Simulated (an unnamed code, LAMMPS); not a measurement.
## Amorphous 29Ga2O3-71GeO2 (mol %) (86 atoms): where an added charge goes

Does an extra electron or hole in amorphous 29Ga2O3-71GeO2 (mol %) (86 atoms) stay spread out, or do the atoms trap it?

Method: Kohn-Sham DFT, PBEsol, PAW (set soft_1), plane waves, in the unnamed code.

**1. The starting structure**

The cell holds 86 atoms: 14 Ga, 17 Ge and 55 O. Its edges and angles: a = 10.944 Å, b = 10.944 Å, c = 10.944 Å, α = 90.0°, β = 90.0°, γ = 90.0°. 86 atoms (14 Fe, 17 Ge, 55 O) placed at random at 3.74 g/cm³, melted at 5000 K for 10 ps at fixed volume with the Morse and Coulomb pair potential with partial charges (Pedone, Malavasi, Menziani, Cormack and Segre, J. Phys. Chem. B 110, 11780 (2006)). Quenched from 5000 K to 300 K at 100 K/ps and fixed volume, held 5 ps, then minimised at fixed cell. Then Fe was replaced by Ga and the cell scaled by 1.006 (the potential has no terms for the new elements, so the cell is a start for a DFT relaxation).

What the set-up can't give: The quench rate of 100 K/ps far exceeds what a furnace or splat quench reaches, so expect more defects and frozen-in strain than in a real sample. The network of bonds at the start is that of the classical potential that made the cell, and needn't be the one that DFT or experiment would give. Sampling is at Γ alone, for a cell whose shortest periodic width is 11 Å.

**2. Single point at the start**

The forces at the start show how far the geometry lies from a minimum of this functional.

Input file input.yaml:

```yaml
crystal:
  lattice:
    - [10.94387, 0.0, 0.0]
    - [0.0, 10.94387, 0.0]
    - [0.0, 0.0, 10.94387]
  atoms:
    - { symbol: Ga, position: [0.18868, 0.74549, 0.05987] }
    - { symbol: Ga, position: [0.53436, 0.02723, 0.26251] }
    - { symbol: Ga, position: [0.57848, 0.07561, 0.9934] }
    - { symbol: Ga, position: [0.1995, 0.24942, 0.76576] }
    - { symbol: Ga, position: [0.7577, 0.72455, 0.64469] }
    - { symbol: Ga, position: [0.40902, 0.57287, 0.16175] }
    - { symbol: Ga, position: [0.44378, 0.04058, 0.71281] }
    - { symbol: Ga, position: [0.53354, 0.32983, 0.10483] }
    - { symbol: Ga, position: [0.71692, 0.00963, 0.73106] }
    - { symbol: Ga, position: [0.02502, 0.06016, 0.77058] }
    - { symbol: Ga, position: [0.42799, 0.80319, 0.85358] }
    - { symbol: Ga, position: [0.81338, 0.9563, 0.3049] }
    - { symbol: Ga, position: [0.6355, 0.79151, 0.19234] }
    - { symbol: Ga, position: [0.24752, 0.14825, 0.51119] }
    - { symbol: Ge, position: [0.86951, 0.65317, 0.35047] }
    - { symbol: Ge, position: [0.56597, 0.85911, 0.51383] }
    - { symbol: Ge, position: [0.27326, 0.02546, 0.96347] }
    - { symbol: Ge, position: [0.63041, 0.29678, 0.78999] }
    - { symbol: Ge, position: [0.35115, 0.51108, 0.89582] }
    - { symbol: Ge, position: [0.22972, 0.98966, 0.24802] }
    - { symbol: Ge, position: [0.67227, 0.66808, 0.93676] }
    - { symbol: Ge, position: [0.80287, 0.4487, 0.12269] }
    - { symbol: Ge, position: [0.19914, 0.82889, 0.63937] }
    - { symbol: Ge, position: [0.94171, 0.1275, 0.52336] }
    - { symbol: Ge, position: [0.83992, 0.93372, 0.99137] }
    - { symbol: Ge, position: [0.00799, 0.67955, 0.82013] }
    - { symbol: Ge, position: [0.9247, 0.37558, 0.8579] }
    - { symbol: Ge, position: [0.72495, 0.24968, 0.34309] }
    - { symbol: Ge, position: [0.50756, 0.56403, 0.65247] }
    - { symbol: Ge, position: [0.17513, 0.72513, 0.34482] }
    - { symbol: Ge, position: [0.4529, 0.37709, 0.4079] }
    - { symbol: O, position: [0.71611, 0.54248, 0.02543] }
    - { symbol: O, position: [0.19064, 0.05528, 0.38058] }
    - { symbol: O, position: [0.16491, 0.84173, 0.22645] }
    - { symbol: O, position: [0.38133, 0.95453, 0.26324] }
    - { symbol: O, position: [0.27139, 0.39263, 0.83375] }
    - { symbol: O, position: [0.54745, 0.65448, 0.21309] }
    - { symbol: O, position: [0.41924, 0.06027, 0.91377] }
    - { symbol: O, position: [0.91909, 0.00354, 0.42844] }
    - { symbol: O, position: [0.22346, 0.05934, 0.10737] }
    - { symbol: O, position: [0.47359, 0.98125, 0.54393] }
    - { symbol: O, position: [0.85207, 0.2351, 0.43772] }
    - { symbol: O, position: [0.54609, 0.71144, 0.57994] }
    - { symbol: O, position: [0.88847, 0.75432, 0.74987] }
    - { symbol: O, position: [0.52723, 0.71989, 0.97013] }
    - { symbol: O, position: [0.55446, 0.42118, 0.72644] }
    - { symbol: O, position: [0.69432, 0.09744, 0.31338] }
    - { symbol: O, position: [0.50828, 0.16597, 0.15142] }
    - { symbol: O, position: [0.8598, 0.97887, 0.13874] }
    - { symbol: O, position: [0.71914, 0.33154, 0.19778] }
    - { symbol: O, position: [0.73502, 0.03047, 0.91401] }
    - { symbol: O, position: [0.60306, 0.87569, 0.36112] }
    - { symbol: O, position: [0.6018, 0.15374, 0.72312] }
    - { symbol: O, position: [0.45128, 0.49271, 0.51828] }
    - { symbol: O, position: [0.26915, 0.63691, 0.25434] }
    - { symbol: O, position: [0.32954, 0.87342, 0.72015] }
    - { symbol: O, position: [0.70409, 0.88964, 0.59259] }
    - { symbol: O, position: [0.56098, 0.90917, 0.7869] }
    - { symbol: O, position: [0.28734, 0.86618, 0.97204] }
    - { symbol: O, position: [0.1841, 0.09275, 0.8573] }
    - { symbol: O, position: [0.02625, 0.26518, 0.81281] }
    - { symbol: O, position: [0.04573, 0.71414, 0.96974] }
    - { symbol: O, position: [0.78295, 0.33772, 0.79706] }
    - { symbol: O, position: [0.59861, 0.31003, 0.41349] }
    - { symbol: O, position: [0.8047, 0.6503, 0.49368] }
    - { symbol: O, position: [0.40704, 0.60684, 0.77587] }
    - { symbol: O, position: [0.28479, 0.61052, 0.00161] }
    - { symbol: O, position: [0.84668, 0.53318, 0.24805] }
    - { symbol: O, position: [0.59805, 0.25978, 0.94359] }
    - { symbol: O, position: [0.13449, 0.71513, 0.73018] }
    - { symbol: O, position: [0.76522, 0.78848, 0.98833] }
    - { symbol: O, position: [0.96236, 0.96436, 0.8998] }
    - { symbol: O, position: [0.80104, 0.77663, 0.27514] }
    - { symbol: O, position: [0.02616, 0.67677, 0.35727] }
    - { symbol: O, position: [0.96846, 0.52366, 0.81839] }
    - { symbol: O, position: [0.32141, 0.16199, 0.67035] }
    - { symbol: O, position: [0.21918, 0.77826, 0.48778] }
    - { symbol: O, position: [0.9014, 0.38567, 0.01714] }
    - { symbol: O, position: [0.87224, 0.08565, 0.66535] }
    - { symbol: O, position: [0.66673, 0.64234, 0.77999] }
    - { symbol: O, position: [0.10673, 0.95364, 0.65194] }
    - { symbol: O, position: [0.08075, 0.18879, 0.5762] }
    - { symbol: O, position: [0.60006, 0.94261, 0.11527] }
    - { symbol: O, position: [0.44993, 0.41688, 0.25173] }
    - { symbol: O, position: [0.34428, 0.26958, 0.43459] }
    - { symbol: O, position: [0.45111, 0.45567, 0.00841] }
kpoints:
  mp_grid: { grid: [1, 1, 1] }
hamiltonian:
  xc: pbesol
  pseudopotentials: { kind: paw, paw: { folder: soft_1 }, xc_functional: pbe }
scf:
  occupations: { method: fermi_dirac, width: 0.025 }
output:
  forces: true
```

On the command line:

```console
$ dft run input.yaml --threads 4 --pin off --max-ram 8192MiB --backend cpu --events-out ev --progress --plain --runs-dir out
```

Numbers of over 12 decimals in the logs are rounded to 6 here.

Output:

```text
[...]
Pseudopotentials: kind: paw
Pseudopotential: Ga, paw, valence charge 13, recommended cutoff 420 eV (normal), soft_1/Ga.paw
Pseudopotential: Ge, paw, valence charge 14, recommended cutoff 420 eV (normal), soft_1/Ge.paw
Pseudopotential: O, paw, valence charge 6, recommended cutoff 420 eV (normal), soft_1/O.paw
[... 3 lines on functional and potentials left out ...]
Crystal: 86 atoms, lattice volume = 1310.729 Å³
Basis set: ecut = 420 eV, 25677 PW (Γ), exchange–correlation on 150×150×150 points (8 copies of the dense FFT grid, shifted against one another)
Bands: 461, of which v1, the nominal top of the filled ones, is band 375 counted from 1 (374 counted from 0)
Symmetry: 1 space group operations
Space group: P1 (ITA 1), of the structure as read, at distance tolerance 1.1e-4 Å
k-points: 1
[... 10 lines on functional and potentials left out ...]
Initial density: superposition of atomic densities (chi_scale 0.1, normalization cell, long waves kept (reshape's long-wave potential 0.52 eV rms))
Initial wavefunctions: pseudopotential atomic-orbital guess
[...]
SCF iter   1: F=—  HF=-155573.977642 eV  |F-HF|=—  |Δ(HF+E_count)|=         —  Δρ=9.42e-2  dr2=7.30e1  ethr=3.10e-3  ⟨swp⟩=6.0  Hψ=1853  notcnv=0
preconditioner: auto → Resta (q_TF=auto, 2.486 Å⁻¹)  ε∞=3.0  [insulator: Δε(μ)=1.634 eV  Ē_g=19.978 eV  σ=0.025 eV  W_gap=1.00  n_scr=340 (ndim 8)  ℏωp=28.1 eV  f_vac=0.186  D(μ)=0.00/eV (n_scr^D=0)  ε∞_Penn≈3.0]
SCF iter   2: F=—  HF=-155555.009222 eV  |F-HF|=—  |Δ(HF+E_count)|=    1.90e1  Δρ=4.26e-2  dr2=1.24e1  ethr=3.10e-3  ⟨swp⟩=2.0  Hψ=807  notcnv=0  defer=81
SCF iter   3: F=—  HF=-155551.113376 eV  |F-HF|=—  |Δ(HF+E_count)|=    3.90e0  Δρ=1.47e-2  dr2=2.69e0  ethr=1.65e-3  ⟨swp⟩=3.0  Hψ=536  notcnv=0  defer=54
automatic band count: iteration 3 solves 434 bands in place of 461: the levels show a gap, and the empty bands left out lie too high to hold charge; the band table lists the bands solved (type scf.n_extra_bands for more)
SCF iter   4: F=—  HF=-155550.576082 eV  |F-HF|=—  |Δ(HF+E_count)|=   5.37e-1  Δρ=4.68e-3  dr2=2.69e-1  ethr=3.58e-4  ⟨swp⟩=2.0  Hψ=748  notcnv=0  defer=54
SCF iter   5: F=—  HF=-155550.633005 eV  |F-HF|=—  |Δ(HF+E_count)|=   5.69e-2  Δρ=2.71e-3  dr2=8.80e-2  ethr=3.58e-5  ⟨swp⟩=3.0  Hψ=676  notcnv=0  defer=54
[...]
SCF iter  14: F=—  HF=-155550.678414 eV  |F-HF|=—  |Δ(HF+E_count)|=   4.16e-7  Δρ=3.01e-6  dr2=1.20e-7  ethr=1.24e-10  ⟨swp⟩=2.0  Hψ=654  notcnv=0  defer=54
SCF iter  15: F=-155550.678414 eV  HF=-155550.678414 eV  |F-HF|=5.24e-10  |Δ(HF+E_count)|=   3.55e-8  Δρ=1.05e-6  dr2=1.75e-8  ethr=1.33e-11  ⟨swp⟩=4.0  Hψ=1268  notcnv=0
SCF 1 converged in 15 iterations: F = -155550.678414 eV  dr2 = 1.75e-8
[...]
SCF converged after 15 iterations
Free energy (F): -155550.678414 eV
Harris-Foulkes:  -155550.678414 eV  (|F-HF|=5.24e-10)
Internal energy: -155550.678414 eV  (E = F + TS)
E sigma→0 (E₀):  -155550.678414 eV
Fermi energy:    4.184751 eV
--- Per-component energies (eV) ---
[...]
Σ components = -155550.678414   (vs F -155550.678414, Δ=0.00e0)
--- Forces (eV/Å), atoms counted from 1 ---
  atom   1  Ga    -0.31366599     0.05673747    -1.50056189
  atom   2  Ga    -0.40885706    -0.23492894    -0.97869646
  atom   3  Ga    -0.25181557     0.11958636     0.51797877
  atom   4  Ga     0.64514121     0.60140566     1.39521827
[...]
atom  86  O      0.93844413    -0.28219927     2.21952347
  max |Σ_I F_I| component: 3.27e-5 eV/Å
```

It took 14 s on 4 threads of Intel Xeon Platinum 8488C (Sapphire Rapids), shared host; peak memory 2 GiB; 53 s of CPU time.

The r.m.s. force at the start is 0.89 eV/Å.

**3. Relaxation**

With the cell held, the atoms are moved downhill towards a nearby minimum.

Input file input.yaml:

```yaml
crystal:
  lattice:
    - [10.94387, 0.0, 0.0]
    - [0.0, 10.94387, 0.0]
    - [0.0, 0.0, 10.94387]
  atoms:
    [... the 86 atom lines of step 2 ...]
kpoints:
  mp_grid: { grid: [1, 1, 1] }
hamiltonian:
  xc: pbesol
  pseudopotentials: { kind: paw, paw: { folder: soft_1 }, xc_functional: pbe }
scf:
  occupations: { method: fermi_dirac, width: 0.025 }
output:
  forces: true
relax:
  f_tol: 0.05
  max_steps: 120
```

Output:

```text
[...]
Crystal: 86 atoms, lattice volume = 1310.729 Å³
Basis set: ecut = 420 eV, 25677 PW (Γ), exchange–correlation on 150×150×150 points (8 copies of the dense FFT grid, shifted against one another)
Bands: 461, of which v1, the nominal top of the filled ones, is band 375 counted from 1 (374 counted from 0)
Symmetry: 1 space group operations
[...]
k-points: 1
[...]
SCF iter   1: F=—  HF=-155573.977642 eV  |F-HF|=—  |Δ(HF+E_count)|=         —  Δρ=9.42e-2  dr2=7.30e1  ethr=3.10e-3  ⟨swp⟩=6.0  Hψ=1853  notcnv=0
[...]
SCF iter  10: F=—  HF=-155550.678427 eV  |F-HF|=—  |Δ(HF+E_count)|=   1.50e-4  Δρ=7.79e-5  dr2=7.93e-5  ethr=2.22e-8  ⟨swp⟩=2.0  Hψ=670  notcnv=0  defer=81
SCF iter  11: F=-155550.678408 eV  HF=-155550.678416 eV  |F-HF|=8.21e-6  |Δ(HF+E_count)|=   1.07e-5  Δρ=2.81e-5  dr2=1.19e-5  ethr=8.33e-9  ⟨swp⟩=4.0  Hψ=1357  notcnv=0
SCF 1 converged in 11 iterations: F = -155550.678408 eV  dr2 = 1.19e-5
[...]
relax step   1: F+E_penalty+E_count = -155550.67840764 eV  Δ(F+E_penalty+E_count) = +0.000e0 eV  max|allowed force component| = 2.419e0 eV/Å  Δτ_max = 0.0000 Å  (11 SCF iters, dr2 threshold 6.25e-5 eV, accepted)
[...]
relax step   2: F+E_penalty+E_count = -155554.43673308 eV  Δ(F+E_penalty+E_count) = -3.758e0 eV  max|allowed force component| = 1.391e0 eV/Å  Δτ_max = 0.1521 Å  (8 SCF iters, dr2 threshold 1.00e-4 eV, accepted)
[...]
relax step   3: F+E_penalty+E_count = -155556.02101264 eV  Δ(F+E_penalty+E_count) = -1.584e0 eV  max|allowed force component| = 6.915e-1 eV/Å  Δτ_max = 0.1775 Å  (8 SCF iters, dr2 threshold 1.00e-4 eV, accepted)
relax step   4: F+E_penalty+E_count = -155556.55300094 eV  Δ(F+E_penalty+E_count) = -5.320e-1 eV  max|allowed force component| = 3.751e-1 eV/Å  Δτ_max = 0.2000 Å  (8 SCF iters, dr2 threshold 1.00e-4 eV, accepted)
relax step   5: F+E_penalty+E_count = -155556.81565695 eV  Δ(F+E_penalty+E_count) = -2.627e-1 eV  max|allowed force component| = 3.761e-1 eV/Å  Δτ_max = 0.2000 Å  (8 SCF iters, dr2 threshold 3.47e-5 eV, accepted)
relax step   6: F+E_penalty+E_count = -155556.94677336 eV  Δ(F+E_penalty+E_count) = -1.311e-1 eV  max|allowed force component| = 5.851e-1 eV/Å  Δτ_max = 0.1349 Å  (7 SCF iters, dr2 threshold 4.16e-5 eV, accepted)
relax step   7: F+E_penalty+E_count = -155557.19613828 eV  Δ(F+E_penalty+E_count) = -2.494e-1 eV  max|allowed force component| = 4.654e-1 eV/Å  Δτ_max = 0.2000 Å  (8 SCF iters, dr2 threshold 1.00e-4 eV, accepted)
relax step   8: F+E_penalty+E_count = -155557.25693876 eV  Δ(F+E_penalty+E_count) = -6.080e-2 eV  max|allowed force component| = 8.549e-1 eV/Å  Δτ_max = 0.1946 Å  (7 SCF iters, dr2 threshold 1.00e-4 eV, accepted)
relax step   9: F+E_penalty+E_count = -155557.46515841 eV  Δ(F+E_penalty+E_count) = -2.082e-1 eV  max|allowed force component| = 1.708e-1 eV/Å  Δτ_max = 0.2000 Å  (7 SCF iters, dr2 threshold 1.00e-4 eV, accepted)
relax step  10: F+E_penalty+E_count = -155557.55719441 eV  Δ(F+E_penalty+E_count) = -9.204e-2 eV  max|allowed force component| = 1.481e-1 eV/Å  Δτ_max = 0.2000 Å  (11 SCF iters, accepted)
relax step  11: F+E_penalty+E_count = -155557.60483940 eV  Δ(F+E_penalty+E_count) = -4.764e-2 eV  max|allowed force component| = 6.047e-2 eV/Å  Δτ_max = 0.2000 Å  (10 SCF iters, accepted)
relax step  12: F+E_penalty+E_count = -155557.57083242 eV  Δ(F+E_penalty+E_count) = +3.401e-2 eV  max|allowed force component| = 3.659e-1 eV/Å  Δτ_max = 0.2000 Å  (11 SCF iters, rejected (line search))
relax step  13: F+E_penalty+E_count = -155557.62101939 eV  Δ(F+E_penalty+E_count) = -1.618e-2 eV  max|allowed force component| = 1.077e-1 eV/Å  Δτ_max = 0.0970 Å  (11 SCF iters, accepted)
relax step  14: F+E_penalty+E_count = -155557.62939422 eV  Δ(F+E_penalty+E_count) = -8.375e-3 eV  max|allowed force component| = 1.381e-1 eV/Å  Δτ_max = 0.0971 Å  (10 SCF iters, accepted)
relax step  15: F+E_penalty+E_count = -155557.65775214 eV  Δ(F+E_penalty+E_count) = -2.836e-2 eV  max|allowed force component| = 1.073e-1 eV/Å  Δτ_max = 0.1500 Å  (7 SCF iters, dr2 threshold 1.91e-5 eV, accepted)
relax step  16: F+E_penalty+E_count = -155557.68405360 eV  Δ(F+E_penalty+E_count) = -2.630e-2 eV  max|allowed force component| = 2.453e-1 eV/Å  Δτ_max = 0.1978 Å  (8 SCF iters, dr2 threshold 6.94e-6 eV, accepted)
relax step  17: F+E_penalty+E_count = -155557.72101076 eV  Δ(F+E_penalty+E_count) = -3.696e-2 eV  max|allowed force component| = 1.836e-1 eV/Å  Δτ_max = 0.0578 Å  (6 SCF iters, dr2 threshold 3.63e-5 eV, accepted)
relax step  18: F+E_penalty+E_count = -155557.77153983 eV  Δ(F+E_penalty+E_count) = -5.053e-2 eV  max|allowed force component| = 1.959e-1 eV/Å  Δτ_max = 0.2000 Å  (7 SCF iters, dr2 threshold 1.89e-5 eV, accepted)
relax step  19: F+E_penalty+E_count = -155557.78538023 eV  Δ(F+E_penalty+E_count) = -1.384e-2 eV  max|allowed force component| = 1.440e-1 eV/Å  Δτ_max = 0.0313 Å  (6 SCF iters, dr2 threshold 2.15e-5 eV, accepted)
relax step  20: F+E_penalty+E_count = -155557.79785899 eV  Δ(F+E_penalty+E_count) = -1.248e-2 eV  max|allowed force component| = 2.147e-1 eV/Å  Δτ_max = 0.2000 Å  (7 SCF iters, dr2 threshold 1.12e-5 eV, accepted)
relax step  21: F+E_penalty+E_count = -155557.81199956 eV  Δ(F+E_penalty+E_count) = -1.414e-2 eV  max|allowed force component| = 1.092e-1 eV/Å  Δτ_max = 0.0445 Å  (6 SCF iters, dr2 threshold 2.49e-5 eV, accepted)
relax step  22: F+E_penalty+E_count = -155557.82256366 eV  Δ(F+E_penalty+E_count) = -1.056e-2 eV  max|allowed force component| = 7.033e-2 eV/Å  Δτ_max = 0.2000 Å  (8 SCF iters, dr2 threshold 3.08e-6 eV, accepted)
relax step  23: F+E_penalty+E_count = -155557.77147281 eV  Δ(F+E_penalty+E_count) = +5.109e-2 eV  max|allowed force component| = 2.230e-1 eV/Å  Δτ_max = 0.2000 Å  (11 SCF iters, rejected (line search))
[...]
relax step  24: F+E_penalty+E_count = -155557.82721825 eV  Δ(F+E_penalty+E_count) = -4.655e-3 eV  max|allowed force component| = 2.842e-2 eV/Å  Δτ_max = 0.0364 Å  (10 SCF iters, accepted)
SCF converged after 10 iterations
Free energy (F): -155557.827218 eV
[...]
Internal energy: -155557.827218 eV  (E = F + TS)
E sigma→0 (E₀):  -155557.827218 eV
Fermi energy:    4.131070 eV
[...]
Σ components = -155557.827218   (vs F -155557.827218, Δ=0.00e0)
--- Forces (eV/Å), atoms counted from 1 ---
  atom   1  Ga    -0.00015538    -0.00489211     0.01999046
  atom   2  Ga     0.01874392    -0.01447643     0.00730879
  atom   3  Ga    -0.00213380    -0.00054956     0.01599928
  atom   4  Ga    -0.01897655     0.00009834    -0.00252962
[...]
atom  86  O     -0.00343397     0.01293784    -0.00581626
  max |Σ_I F_I| component: 1.59e-4 eV/Å
--- Relaxed structure (24 steps of the walk, 22 accepted, 0 SCFs on fresh bases) ---
  F+E_penalty+E_count = -155557.82721825 eV   max|allowed force component| = 2.842e-2 eV/Å
  atoms:
    - { symbol: Ga, position: [0.226540, 0.706584, 0.041089] }
    - { symbol: Ga, position: [0.529215, 0.015636, 0.268112] }
    - { symbol: Ga, position: [0.570051, 0.048511, 1.002574] }
    - { symbol: Ga, position: [0.216658, 0.228172, 0.805838] }
[...]
- { symbol: O, position: [0.486497, 0.422643, 0.046402] }
```

Elapsed: 4 min, on 4 threads; peak memory 2 GiB; 15 min of CPU time.

The relaxation converged after 24 steps, 7.15 eV below its start, with a largest force component of 0.028 eV/Å.

(Part 1 of 4 ends here.)

[Logs are printed without paths, hosts, clocks, repeated set-up lines and the standing remarks that a program may print on its own settings, such as how far it seeks lower states.]

[Hosts, paths, dates, database ids (printed as entryN), source tags and the programs' standing remarks are cut or masked in the printed files.]
